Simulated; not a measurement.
## Ge (Fd-3m, 2 atoms in the cell): stress along the axis against strain, fitted and tested on a withheld row

System: Ge (Fd-3m, 2 atoms in the cell), 2 Ge in the cell. From the study “Ge (Fd-3m, 2 atoms in the cell): modes against uniaxial strain along [110]”.

Method: DFT r2SCAN, scalar-relativistic, plane waves, PAW; PAW set soft_1. Settings shared by all rows: cutoff 500 eV, 12×12×12 k-mesh, Gaussian occupations, smearing width 0.02 eV. The PAW files were made for PBE; the program adapts parts of them to the functional of the run, but their partial waves stay those of PBE, an approximation that was not tested in this session. Only the zone centre was solved, so an instability at another wavevector cannot show here. The k mesh is shifted off Γ, so the gap on the mesh misses a band edge that lies there. The shift also lowers the symmetry that the program can use, which splits degenerate modes slightly; labels are left out.

Stress is positive in compression; energies are extrapolated to zero smearing, and E0 is that at rest; the edges not held and the atoms are relaxed in each cell; all runs use 12×12×12 k points and Gaussian smearing of 0.02 eV.

The table, with one value held back:

| strain (%) | stress along the axis (GPa) |
| --- | --- |
| -4 | 6.14 |
| -3 | 4.48 |
| -2 | 2.90 |
| -1 | 1.41 |
| 0 | 0.00 |
| 1 | -1.33 |
| 2 | ? |
| 3 | -3.77 |
| 4 | -4.88 |

Fit the rows given and predict the stress along the axis at strain = 2 %.

**Law.** Hooke's law makes the stress proportional to the strain at first, and higher-order elasticity bends the line, so a cubic is fitted; stress is positive in compression. In symbols, σ = c0 + c1 x + c2 x² + c3 x³, x in %, with stress along the axis in GPa.

**Fit.** Least squares on 8 rows gives c0 = 7.2365e-5, c1 = -1.3703, c2 = 0.039377 and c3 = -4.5643e-4.

| strain (%) | computed | fit | computed − fit |
| --- | --- | --- | --- |
| -4 | 6.14 | 6.141 | -0.001 |
| -3 | 4.48 | 4.478 | 0.002 |
| -2 | 2.90 | 2.902 | -0.002 |
| -1 | 1.41 | 1.410 | 0.000 |
| 0 | 0.00 | 0.000 | 0.000 |
| 1 | -1.33 | -1.331 | 0.001 |
| 3 | -3.77 | -3.769 | -0.001 |
| 4 | -4.88 | -4.880 | 0.000 |

The slope at zero strain gives a Young’s modulus of −100 c1 = 137 GPa along [110].

**Prediction.** At strain = 2 % the law predicts -2.587 GPa. The computed value is -2.59 GPa, within one unit of its last digit of the prediction. The row lies between fitted rows, so this is an interpolation. The miss is of the size of the rounding of the printed values.

Measured cost of this study's runs, whether or not they are used above (r2SCAN, Ge, 2 atoms, k-mesh 12×12×12, cutoff 500 eV), all on 4 threads of Arm Neoverse V1, shared host:

| run | runs | wall time |
| --- | --- | --- |
| cell relaxation | 10 | 7.8 to 66 s each |
| DFPT phonons | 9 | 47 s to 2.8 min each |

[Hosts, paths, dates, database ids (printed as entryN), source tags and the programs' standing remarks are cut or masked in the printed files.]
